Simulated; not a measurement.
**The vacancy V_P in BP (F-43m) at charge −1**

Aim: the structure, spin and electronic states of V_P in BP (F-43m) with charge −1. The model is a cell of 64 host atoms with 1 P taken out.

Main program and level: unnamed code; plane-wave PAW DFT, r2SCAN; relaxation and single points of a defect supercell at fixed charge in a uniform background.

## (1) Starting point

The cell holds 63 atoms: 32 B and 31 P. Its edges and angles: a = 9.073 Å, b = 9.073 Å, c = 9.073 Å, α = 90.0°, β = 90.0°, γ = 90.0°. It derives from BP (space group F-43m). Nearest the centre at fractional (0.375, 0.375, 0.625): B26 at 1.96 Å, B41 at 1.96 Å, B12 at 1.96 Å, B56 at 1.96 Å, P14 at 3.21 Å, P13 at 3.21 Å, P15 at 3.21 Å, P7 at 3.21 Å. The cell carries charge −1.

Coordinates:

```xyz
63
Lattice="9.0727 0.0000 0.0000 0.0000 0.0000 -9.0727 0.0000 9.0727 0.0000" Properties=species:S:1:pos:R:3 pbc="T T T"
B     0.0000    0.0000    0.0000
B     0.0000    2.2682   -2.2682
B     2.2682    2.2682    0.0000
B     2.2682    0.0000   -2.2682
P     1.1341    1.1341   -1.1341
P     1.1341    3.4023   -3.4023
P     3.4023    3.4023   -1.1341
P     3.4023    1.1341   -3.4023
B     0.0000    4.5364    0.0000
B     0.0000    6.8046   -2.2682
B     2.2682    6.8046    0.0000
B     2.2682    4.5364   -2.2682
P     1.1341    5.6705   -1.1341
P     1.1341    7.9386   -3.4023
P     3.4023    7.9386   -1.1341
B     0.0000    0.0000   -4.5364
B     0.0000    2.2682   -6.8046
B     2.2682    2.2682   -4.5364
B     2.2682    0.0000   -6.8046
P     1.1341    1.1341   -5.6705
P     1.1341    3.4023   -7.9386
P     3.4023    3.4023   -5.6705
P     3.4023    1.1341   -7.9386
B     0.0000    4.5364   -4.5364
B     0.0000    6.8046   -6.8046
B     2.2682    6.8046   -4.5364
B     2.2682    4.5364   -6.8046
P     1.1341    5.6705   -5.6705
P     1.1341    7.9386   -7.9386
P     3.4023    7.9386   -5.6705
P     3.4023    5.6705   -7.9386
B     4.5364    0.0000    0.0000
B     4.5364    2.2682   -2.2682
B     6.8046    2.2682    0.0000
B     6.8046    0.0000   -2.2682
P     5.6705    1.1341   -1.1341
P     5.6705    3.4023   -3.4023
P     7.9386    3.4023   -1.1341
P     7.9386    1.1341   -3.4023
B     4.5364    4.5364    0.0000
B     4.5364    6.8046   -2.2682
B     6.8046    6.8046    0.0000
B     6.8046    4.5364   -2.2682
P     5.6705    5.6705   -1.1341
P     5.6705    7.9386   -3.4023
P     7.9386    7.9386   -1.1341
P     7.9386    5.6705   -3.4023
B     4.5364    0.0000   -4.5364
B     4.5364    2.2682   -6.8046
B     6.8046    2.2682   -4.5364
B     6.8046    0.0000   -6.8046
P     5.6705    1.1341   -5.6705
P     5.6705    3.4023   -7.9386
P     7.9386    3.4023   -5.6705
P     7.9386    1.1341   -7.9386
B     4.5364    4.5364   -4.5364
B     4.5364    6.8046   -6.8046
B     6.8046    6.8046   -4.5364
B     6.8046    4.5364   -6.8046
P     5.6705    5.6705   -5.6705
P     5.6705    7.9386   -7.9386
P     7.9386    7.9386   -5.6705
P     7.9386    5.6705   -7.9386
```

The host's dielectric constants go in as inputs: 9.31 for the electrons alone, 9.42 with the ions, computed on the host (DFPT, PBEsol, on the r2SCAN cell), and a cell off the functional's own equilibrium shifts the ionic part.

The cell's shortest repeat is 9.1 Å.

## (2) Geometry, r2SCAN

Random displacements of about 0.05 Å break the site symmetry at the start, so that the relaxation can reach a distorted minimum if there is one. Forces are taken at one point at (¼, ¼, ¼). The cell holds 1 electron more than the neutral one, with a uniform background that keeps it neutral on the whole.

File qm1.relax/input.yaml:

```yaml
crystal:
  lattice:
    - [4.53637082, 0.0, 0.0]
    - [0.0, 0.0, -4.53637082]
    - [0.0, 4.53637082, 0.0]
  atoms:
    - { symbol: B, position: [0.0, 0.0, 0.0] }
    - { symbol: B, position: [0.0, 0.5, 0.5] }
    - { symbol: B, position: [0.5, 0.0, 0.5] }
    - { symbol: B, position: [0.5, 0.5, 0.0] }
    - { symbol: P, position: [0.25, 0.25, 0.25] }
    - { symbol: P, position: [0.25, 0.75, 0.75] }
    - { symbol: P, position: [0.75, 0.25, 0.75] }
    - { symbol: P, position: [0.75, 0.75, 0.25] }
  supercell: [2, 2, 2]
  defects: [{ vacancy: 15 }]
total_charge: -1
basis:
  ecutwfc: 500
  xc_grid: 2
hamiltonian:
  xc: r2scan
  pseudopotentials: { kind: paw, paw: { folder: soft_1 } }
kpoints:
  mp_grid: { grid: [1, 1, 1], shift: [0.25, 0.25, 0.25] }
scf:
  occupations: { method: fixed }
  max_iter: 60
output:
  forces: true
  charged_corrections: { epsilon: 9.31, static_epsilon: 9.42 }
relax:
  f_tol: 0.02
  max_steps: 80
  random_displacement: { amplitude: 0.05, seed: 8444 }
checkpoint:
  write: "../qm1.relax.run"
  compress: false
  write_wavefunctions: true
  write_every: 100000
```

Run with:

```
dft run input.yaml --threads 4 --pin off --max-ram 7536MiB --backend cpu --events-out ev --progress --plain --runs-dir out
```

Numbers of over 12 decimals in the logs are rounded to 6 here.

Output:

```text
[... repeated set-up lines and file paths are left out, and long positions are rounded to six places ...]
Engine: dft, aarch64-unknown-linux-gnu
Pseudopotentials: kind: paw
Pseudopotential: B, paw, valence charge 3, recommended cutoff 500 eV (meta_gga), soft_1/B.paw
Pseudopotential: P, paw, valence charge 5, recommended cutoff 500 eV (meta_gga), soft_1/P.paw
Functional definition: r2SCAN
  parameter k0 = 0.174
  parameter k1 = 0.065
  parameter a1 = 4.9479
  exchange = r2scan_x(k0 = k0, k1 = k1, a1 = a1)
  correlation = r2scan_c
Crystal: 63 atoms, lattice volume = 746.819 Å³
Basis set: ecut = 500 eV, 18949 PW (Γ), exchange–correlation on 144×144×144 points (8 copies of the dense FFT grid, shifted against one another)
Bands: 189, of which v1, the nominal top of the filled ones, is band 126 counted from 1 (125 counted from 0)
Symmetry: 1 space group operations
k-points: 1
Non-local potential: B, projectors of the file, l = 0: 2, l = 1: 2, l = 2: 1
Non-local potential: P, projectors of the file, l = 0: 2, l = 1: 2, l = 2: 1
PAW form: soft (Blöchl's): semilocal exchange-correlation on the pseudo side does not see the compensation charge
PAW frozen core: B, regenerated for the run's functional (the file was generated under x = pbe(κ = 0.804, μ = 0.219515), c = pbe(β = 0.066725))
PAW frozen core: P, regenerated for the run's functional (the file was generated under x = pbe(κ = 0.804, μ = 0.219515), c = pbe(β = 0.066725))
PAW one-centre angular grid: B, 302 points (default); XC on 223 of its mesh's 2233 points in the sphere
PAW one-centre angular grid: P, 302 points (default); XC on 160 Gauss nodes
Initial density: superposition of atomic densities (chi_scale 0.1, normalization cell, long waves kept (reshape's long-wave potential 0.02 eV rms))
Initial wavefunctions: pseudopotential atomic-orbital guess
Functional: x = r2scan, c = r2scan; τ floored in thin density (d = 2e-4 eV/Å³)
SCF iter   1: F=—  HF=-28568.300970 eV  |F-HF|=—  |Δ(HF+E_count)|=         —  Δρ=8.50e-2  dr2=5.91e1  dr2_τ=6.61e0  ethr=3.10e-3  ⟨swp⟩=5.0  Hψ=671  notcnv=0  defer=61
preconditioner: auto → Resta (q_TF=auto, 2.276 Å⁻¹)  ε∞=4.5  [insulator: Δε(μ)=0.341 eV  Ē_g=11.538 eV  n_scr=146 (ndim 8)  ℏωp=21.6 eV  f_vac=0.000  ε∞_Penn≈4.5]
SCF iter   2: F=—  HF=-28557.806820 eV  |F-HF|=—  |Δ(HF+E_count)|=    1.05e1  Δρ=4.48e-2  dr2=1.75e1  dr2_τ=3.87e-1  ethr=3.10e-3  ⟨swp⟩=3.0  Hψ=329  notcnv=0  defer=61
SCF iter   3: F=—  HF=-28558.456960 eV  |F-HF|=—  |Δ(HF+E_count)|=   6.50e-1  Δρ=2.49e-2  dr2=1.15e1  dr2_τ=3.81e-1  ethr=3.10e-3  ⟨swp⟩=4.0  Hψ=249  notcnv=0  defer=61
SCF iter   4: F=—  HF=-28556.917423 eV  |F-HF|=—  |Δ(HF+E_count)|=    1.54e0  Δρ=1.25e-2  dr2=3.02e0  dr2_τ=3.00e-2  ethr=3.10e-3  ⟨swp⟩=2.0  Hψ=200  notcnv=0  defer=61
SCF iter   5: F=—  HF=-28556.656547 eV  |F-HF|=—  |Δ(HF+E_count)|=   2.61e-1  Δρ=1.40e-2  dr2=4.46e0  dr2_τ=7.06e-2  ethr=1.20e-3  ⟨swp⟩=3.0  Hψ=214  notcnv=0  defer=61
SCF iter   6: F=—  HF=-28556.534334 eV  |F-HF|=—  |Δ(HF+E_count)|=   1.22e-1  Δρ=1.00e-2  dr2=2.31e0  dr2_τ=2.74e-2  ethr=1.20e-3  ⟨swp⟩=2.0  Hψ=199  notcnv=0  defer=61
SCF iter   7: F=—  HF=-28556.497381 eV  |F-HF|=—  |Δ(HF+E_count)|=   3.70e-2  Δρ=4.67e-3  dr2=4.10e-1  dr2_τ=5.74e-3  ethr=9.18e-4  ⟨swp⟩=2.0  Hψ=135  notcnv=0  defer=61
SCF iter   8: F=—  HF=-28556.475714 eV  |F-HF|=—  |Δ(HF+E_count)|=   2.17e-2  Δρ=2.57e-3  dr2=1.37e-1  dr2_τ=6.16e-4  ethr=1.63e-4  ⟨swp⟩=2.0  Hψ=140  notcnv=0  defer=61
SCF iter   9: F=—  HF=-28556.477977 eV  |F-HF|=—  |Δ(HF+E_count)|=   2.26e-3  Δρ=4.21e-3  dr2=3.75e-1  dr2_τ=3.77e-3  ethr=5.45e-5  ⟨swp⟩=3.0  Hψ=141  notcnv=0  defer=61  recentre
SCF iter  10: F=—  HF=-28556.486315 eV  |F-HF|=—  |Δ(HF+E_count)|=   8.34e-3  Δρ=3.20e-3  dr2=2.24e-1  dr2_τ=1.16e-3  ethr=5.45e-5  ⟨swp⟩=3.0  Hψ=144  notcnv=0  defer=61
SCF iter  11: F=—  HF=-28556.476590 eV  |F-HF|=—  |Δ(HF+E_count)|=   9.73e-3  Δρ=2.06e-3  dr2=9.35e-2  dr2_τ=4.78e-4  ethr=5.45e-5  ⟨swp⟩=2.0  Hψ=135  notcnv=0  defer=61
SCF iter  12: F=—  HF=-28556.472708 eV  |F-HF|=—  |Δ(HF+E_count)|=   3.88e-3  Δρ=9.93e-4  dr2=2.15e-2  dr2_τ=1.45e-4  ethr=3.71e-5  ⟨swp⟩=1.0  Hψ=134  notcnv=0  defer=61
SCF iter  13: F=—  HF=-28556.472255 eV  |F-HF|=—  |Δ(HF+E_count)|=   4.53e-4  Δρ=1.06e-3  dr2=2.50e-2  dr2_τ=2.70e-4  ethr=8.53e-6  ⟨swp⟩=3.0  Hψ=185  notcnv=0  defer=61
SCF iter  14: F=—  HF=-28556.471750 eV  |F-HF|=—  |Δ(HF+E_count)|=   5.05e-4  Δρ=5.17e-4  dr2=5.98e-3  dr2_τ=5.93e-6  ethr=8.53e-6  ⟨swp⟩=2.0  Hψ=135  notcnv=0  defer=61
SCF iter  15: F=—  HF=-28556.472057 eV  |F-HF|=—  |Δ(HF+E_count)|=   3.06e-4  Δρ=1.83e-4  dr2=7.42e-4  dr2_τ=1.80e-5  ethr=2.37e-6  ⟨swp⟩=2.0  Hψ=192  notcnv=0  defer=61
SCF iter  16: F=—  HF=-28556.472050 eV  |F-HF|=—  |Δ(HF+E_count)|=   7.05e-6  Δρ=8.65e-5  dr2=1.59e-4  dr2_τ=1.51e-7  ethr=2.94e-7  ⟨swp⟩=2.0  Hψ=138  notcnv=0  defer=61
SCF iter  17: F=—  HF=-28556.472046 eV  |F-HF|=—  |Δ(HF+E_count)|=   3.62e-6  Δρ=2.81e-5  dr2=1.72e-5  dr2_τ=4.21e-7  ethr=6.32e-8  ⟨swp⟩=2.0  Hψ=141  notcnv=0  defer=61
SCF iter  18: F=—  HF=-28556.472046 eV  |F-HF|=—  |Δ(HF+E_count)|=   4.96e-7  Δρ=2.31e-5  dr2=1.25e-5  dr2_τ=4.58e-8  ethr=3.97e-9  ⟨swp⟩=4.0  Hψ=459  notcnv=0
SCF iter  19: F=-28556.472045 eV  HF=-28556.472045 eV  |F-HF|=7.14e-8  |Δ(HF+E_count)|=   3.94e-7  Δρ=2.27e-6  dr2=1.03e-7  dr2_τ=2.37e-9  ethr=3.97e-9  ⟨swp⟩=4.0  Hψ=374  notcnv=0
SCF 1 converged in 19 iterations: F = -28556.472045 eV  dr2 = 1.03e-7
  greatest PAW one-centre occupation: 0.767 electrons in one spin orbital (limit 2), on the P atom at site 22 (counted from 0), in its partial waves of l = 0
relax step   1: F+E_penalty+E_count = -28556.47204524 eV  Δ(F+E_penalty+E_count) = +0.000e0 eV  max|allowed force component| = 1.786e0 eV/Å  Δτ_max = 0.0000 Å  (19 SCF iters, dr2 threshold 1.00e-5 eV, accepted)
[... the SCF cycles and remarks between the steps are left out from here to the last step ...]
relax step   2: F+E_penalty+E_count = -28558.11486589 eV  Δ(F+E_penalty+E_count) = -1.643e0 eV  max|allowed force component| = 1.068e0 eV/Å  Δτ_max = 0.1241 Å  (7 SCF iters, dr2 threshold 1.00e-4 eV, accepted)
relax step   3: F+E_penalty+E_count = -28558.57459424 eV  Δ(F+E_penalty+E_count) = -4.597e-1 eV  max|allowed force component| = 2.749e-1 eV/Å  Δτ_max = 0.1033 Å  (7 SCF iters, dr2 threshold 7.12e-5 eV, accepted)
relax step   4: F+E_penalty+E_count = -28558.50278741 eV  Δ(F+E_penalty+E_count) = +7.181e-2 eV  max|allowed force component| = 6.254e-1 eV/Å  Δτ_max = 0.0598 Å  (8 SCF iters, dr2 threshold 5.01e-6 eV, rejected (line search))
relax step   5: F+E_penalty+E_count = -28558.59204136 eV  Δ(F+E_penalty+E_count) = -1.745e-2 eV  max|allowed force component| = 3.556e-2 eV/Å  Δτ_max = 0.0215 Å  (9 SCF iters, accepted)
relax step   6: F+E_penalty+E_count = -28558.59257483 eV  Δ(F+E_penalty+E_count) = -5.335e-4 eV  max|allowed force component| = 2.105e-2 eV/Å  Δτ_max = 0.0061 Å  (8 SCF iters, accepted)
SCF iter   1: F=—  HF=-28558.592751 eV  |F-HF|=—  |Δ(HF+E_count)|=         —  Δρ=5.03e-4  dr2=5.66e-3  dr2_τ=2.51e-4  ethr=1.76e-5  ⟨swp⟩=5.0  Hψ=248  notcnv=0  defer=61
SCF iter   2: F=—  HF=-28558.592536 eV  |F-HF|=—  |Δ(HF+E_count)|=   2.15e-4  Δρ=3.60e-4  dr2=3.29e-3  dr2_τ=1.44e-4  ethr=2.25e-6  ⟨swp⟩=2.0  Hψ=275  notcnv=0  defer=61
SCF iter   3: F=—  HF=-28558.592304 eV  |F-HF|=—  |Δ(HF+E_count)|=   2.32e-4  Δρ=1.15e-4  dr2=9.36e-5  dr2_τ=7.87e-7  ethr=1.30e-6  ⟨swp⟩=2.0  Hψ=136  notcnv=0  defer=56
SCF iter   4: F=—  HF=-28558.592814 eV  |F-HF|=—  |Δ(HF+E_count)|=   5.10e-4  Δρ=3.32e-5  dr2=4.50e-5  dr2_τ=6.35e-7  ethr=3.72e-8  ⟨swp⟩=3.0  Hψ=243  notcnv=0  defer=55
SCF iter   5: F=—  HF=-28558.592810 eV  |F-HF|=—  |Δ(HF+E_count)|=   3.60e-6  Δρ=1.24e-5  dr2=3.44e-6  dr2_τ=3.07e-8  ethr=1.79e-8  ⟨swp⟩=2.0  Hψ=150  notcnv=0  defer=55
SCF iter   6: F=—  HF=-28558.592810 eV  |F-HF|=—  |Δ(HF+E_count)|=   1.51e-7  Δρ=5.12e-6  dr2=6.09e-7  dr2_τ=1.62e-8  ethr=1.36e-9  ⟨swp⟩=4.0  Hψ=311  notcnv=0  defer=55
SCF iter   7: F=—  HF=-28558.592810 eV  |F-HF|=—  |Δ(HF+E_count)|=   3.72e-9  Δρ=3.69e-6  dr2=3.53e-7  dr2_τ=8.23e-9  ethr=2.42e-10  ⟨swp⟩=2.0  Hψ=216  notcnv=0  defer=55
SCF iter   8: F=-28558.592810 eV  HF=-28558.592810 eV  |F-HF|=8.28e-9  |Δ(HF+E_count)|=   2.49e-8  Δρ=9.29e-7  dr2=1.61e-8  dr2_τ=4.63e-10  ethr=3.97e-11  ⟨swp⟩=3.0  Hψ=536  notcnv=0
SCF 7 converged in 8 iterations: F = -28558.592810 eV  dr2 = 1.61e-8
relax step   7: F+E_penalty+E_count = -28558.59280974 eV  Δ(F+E_penalty+E_count) = -2.349e-4 eV  max|allowed force component| = 5.283e-3 eV/Å  Δτ_max = 0.0070 Å  (8 SCF iters, accepted)
NSCF: frozen V_eff on 1 k-points
the band table was solved once a step of the walk had ended and its energy, with any forces and stress, was formed, with the checks that follow a solve (1114 applications of the Hamiltonian). They found nothing against the state; [...]
iter 1 solved again at ethr=6.27e-12 eV; its pass at ethr=3.10e-3 eV (dr2=1.58e-8 eV) is discarded
SCF iter   1: F=—  HF=-28558.592810 eV  |F-HF|=—  |Δ(HF+E_count)|=         —  Δρ=9.27e-7  dr2=1.60e-8  dr2_τ=4.67e-10  ethr=6.27e-12  ⟨swp⟩=1.0  Hψ=527  notcnv=0
SCF iter   2: F=-28558.592810 eV  HF=-28558.592810 eV  |F-HF|=2.33e-9  |Δ(HF+E_count)|=  5.06e-10  Δρ=7.77e-7  dr2=8.09e-9  dr2_τ=1.69e-10  ethr=6.27e-12  ⟨swp⟩=4.0  Hψ=399  notcnv=0
SCF 8 converged in 2 iterations: F = -28558.592810 eV  dr2 = 8.09e-9
NSCF: frozen V_eff on 1 k-points
the band table was solved once a step of the walk had ended and its energy, with any forces and stress, was formed, with the checks that follow a solve (684 applications of the Hamiltonian). They found nothing against the state; [...]
SCF converged after 2 iterations
Free energy (F): -28558.592810 eV
Harris-Foulkes:  -28558.592810 eV  (|F-HF|=2.33e-9)
Internal energy: -28558.592810 eV  (E = F + TS)
E sigma→0 (E₀):  -28558.592810 eV
Fermi energy:    10.244634 eV
--- Per-component energies (eV) ---
  E_band       = 532.166424
  E_kinetic    = 3796.833716
  E_local      = -2136.123676  (includes V_loc(G=0)·N_el)
  E_nonlocal   = 1216.390887
  E_hartree    = 623.796045
  E_xc         = -3184.040099
  E_vxc        = -3428.461635  (∫ρ·V_xc dr)
  E_paw        = -20094.446900  (= ΣΔE_a)
  E_vpaw       = -320.070706  (= ΣTr[D̂ρ^β])
  E_aug_tail   = 0.000009  (compensation charges beyond the density's cutoff)
  E_vtau       = 156.005979  (kinetic-family band-sum trace: ∫τ·v_τ [+ j·A + Jᵃ·Aᵃ] dr)
  E_ewald      = -8777.596532
  E_core_change = -3.406261  (= ΣΔE_core)
  E_smearing   = -0.000000  (= −TS)
  E_closure    = 0.000000  (closes the sum)
  E_deformation_potential = -15.920753  (in the stress; not in F)
  Σ components = -28558.592810   (vs F -28558.592810, Δ=0.00e0)
--- Forces (eV/Å), atoms counted from 1 ---
  atom   1  B      0.00038236     0.00075522     0.00145731
  atom   2  B     -0.00200385    -0.00148031     0.00067644
  [... 4 atoms left out ...]
  atom   7  P     -0.00026745    -0.00281212     0.00329535
  [... 4 atoms left out ...]
  atom  12  B     -0.00087909     0.00008815    -0.00449487
  atom  13  P     -0.00127899    -0.00027488     0.00127009
  atom  14  P     -0.00158976     0.00182279     0.00095216
  atom  15  P     -0.00040447     0.00105554     0.00131861
  [... 10 atoms left out ...]
  atom  26  B      0.00172298    -0.00466457    -0.00185928
  [... 1 atom left out ...]
  atom  28  P     -0.00125798     0.00208105    -0.00093109
  [... 12 atoms left out ...]
  atom  41  B      0.00353487     0.00354873    -0.00089213
  [... 2 atoms left out ...]
  atom  44  P      0.00088065    -0.00105986     0.00085766
  [... 11 atoms left out ...]
  atom  56  B     -0.00530739     0.00248278     0.00104375
  [... 7 atoms left out ...]
  max |Σ_I F_I| component: 3.05e-3 eV/Å
--- Charged-cell corrections in eV (Makov–Payne, q = -1.000 e, ε = 9.420) ---
  F (periodic)     = -28558.592810  (uncorrected; the corrections below are reported, never added to it)
  E_corr1          = +0.239022  (monopole, q²α_M/2εL)
  F Makov-Payne    = -28558.353788  (F + E_corr1; no measured alignment; for a localised charge, not one spread in a band: unchecked)
  no potential alignment in this run, which stands beside a crystal: run the host's input off dft write-host-input, and read the two finished runs by dft place-levels (neither reads a slab, a wire or a sheet, whose cell leaves a vacuum)
--- Band table (eV) ---
  k-point 0: bands = ["-7.0552", "-6.3259", "-6.3237", "-6.1855", [... 181 left out ...] "15.0513", "15.0628", "15.2950", "15.3165"]
--- Relaxed structure (7 steps of the walk, 6 accepted, 0 SCFs on fresh bases) ---
  F+E_penalty+E_count = -28558.59280974 eV   max|allowed force component| = 5.283e-3 eV/Å
  atoms:
    - { symbol: B, position: [-0.000578, -9.60449396901278e-5, -0.000193] }
    - { symbol: B, position: [-0.000663, 0.250563, 0.250156] }
    [... 4 atoms left out ...]
    - { symbol: P, position: [0.370767, 0.125269, 0.377933] }
    [... 4 atoms left out ...]
    - { symbol: B, position: [0.242770, 0.236598, 0.493589] }
    - { symbol: P, position: [0.127115, 0.125264, 0.621588] }
    - { symbol: P, position: [0.128733, 0.373573, 0.872200] }
    - { symbol: P, position: [0.371867, 0.126203, 0.871579] }
    [... 10 atoms left out ...]
    - { symbol: B, position: [0.244987, 0.511568, 0.760828] }
    [... 1 atom left out ...]
    - { symbol: P, position: [0.127680, 0.622430, 0.624185] }
    [... 12 atoms left out ...]
    - { symbol: B, position: [0.501936, 0.242947, 0.752767] }
    [... 2 atoms left out ...]
    - { symbol: P, position: [0.620749, 0.126205, 0.622694] }
    [... 11 atoms left out ...]
    - { symbol: B, position: [0.510041, 0.511623, 0.495770] }
    [... 7 atoms left out ...]
```

Wall time 1.7 min (4 threads of Arm Neoverse V1, shared host); peak memory 1.5 GiB.

The steps of the relaxation:

| step | energy less that of the first step (eV) | largest force component (eV/Å) |
| --- | --- | --- |
| 1 | 0.0000 | 1.7857 |
| 2 | -1.6428 | 1.0676 |
| 3 | -2.1025 | 0.2749 |
| 4 | -2.0307 | 0.6254 |
| 5 | -2.1200 | 0.0356 |
| 6 | -2.1205 | 0.0211 |
| 7 | -2.1208 | 0.0053 |

Relaxation step 4 was tried and not accepted.

The atoms that moved most (Å, from the sites as typed, ahead of the random displacement, the mean shift of all atoms taken out):

```
atom      dx      dy      dz  length
 B56   0.096  -0.041  -0.110   0.152
 B26  -0.041   0.096  -0.110   0.151
 B12  -0.061  -0.061   0.117   0.145
  P6   0.036   0.036   0.048   0.070
 B41   0.023   0.023   0.059   0.067
 P14   0.039  -0.028   0.008   0.048
 P37  -0.028   0.039   0.008   0.048
 P44  -0.034  -0.023  -0.016   0.044
```

The largest force component ends at 0.0053 eV/Å, within the tolerance of 0.02 eV/Å. The energy fell by 2.12 eV, counted from the randomly displaced start.

Neighbours of the ideal centre at the end:

| atom | distance (Å) |
| --- | --- |
| B41 | 2.026 |
| B56 | 2.101 |
| B12 | 2.107 |
| B26 | 2.108 |
| P37 | 3.155 |
| P6 | 3.159 |
| P45 | 3.163 |
| P14 | 3.166 |
| P22 | 3.169 |
| P44 | 3.173 |
| P28 | 3.174 |
| P15 | 3.178 |
| P7 | 3.187 |
| P13 | 3.193 |
| P60 | 3.210 |
| P30 | 3.216 |

[end of part 1 of 2]

[Logs are printed without paths, hosts, clocks, repeated set-up lines and the standing remarks that a program may print on its own settings, such as how far it seeks lower states.]

[Hosts, paths, dates, database ids (printed as entryN), source tags and the programs' standing remarks are cut or masked in the printed files.]

[A defect's name tells the site on which it was built; relaxed atoms can leave that site.]

[For some hosts the program warned that the k-mesh of the response run may be too coarse for force constants and the static dielectric constant; such warnings are not shown here.]
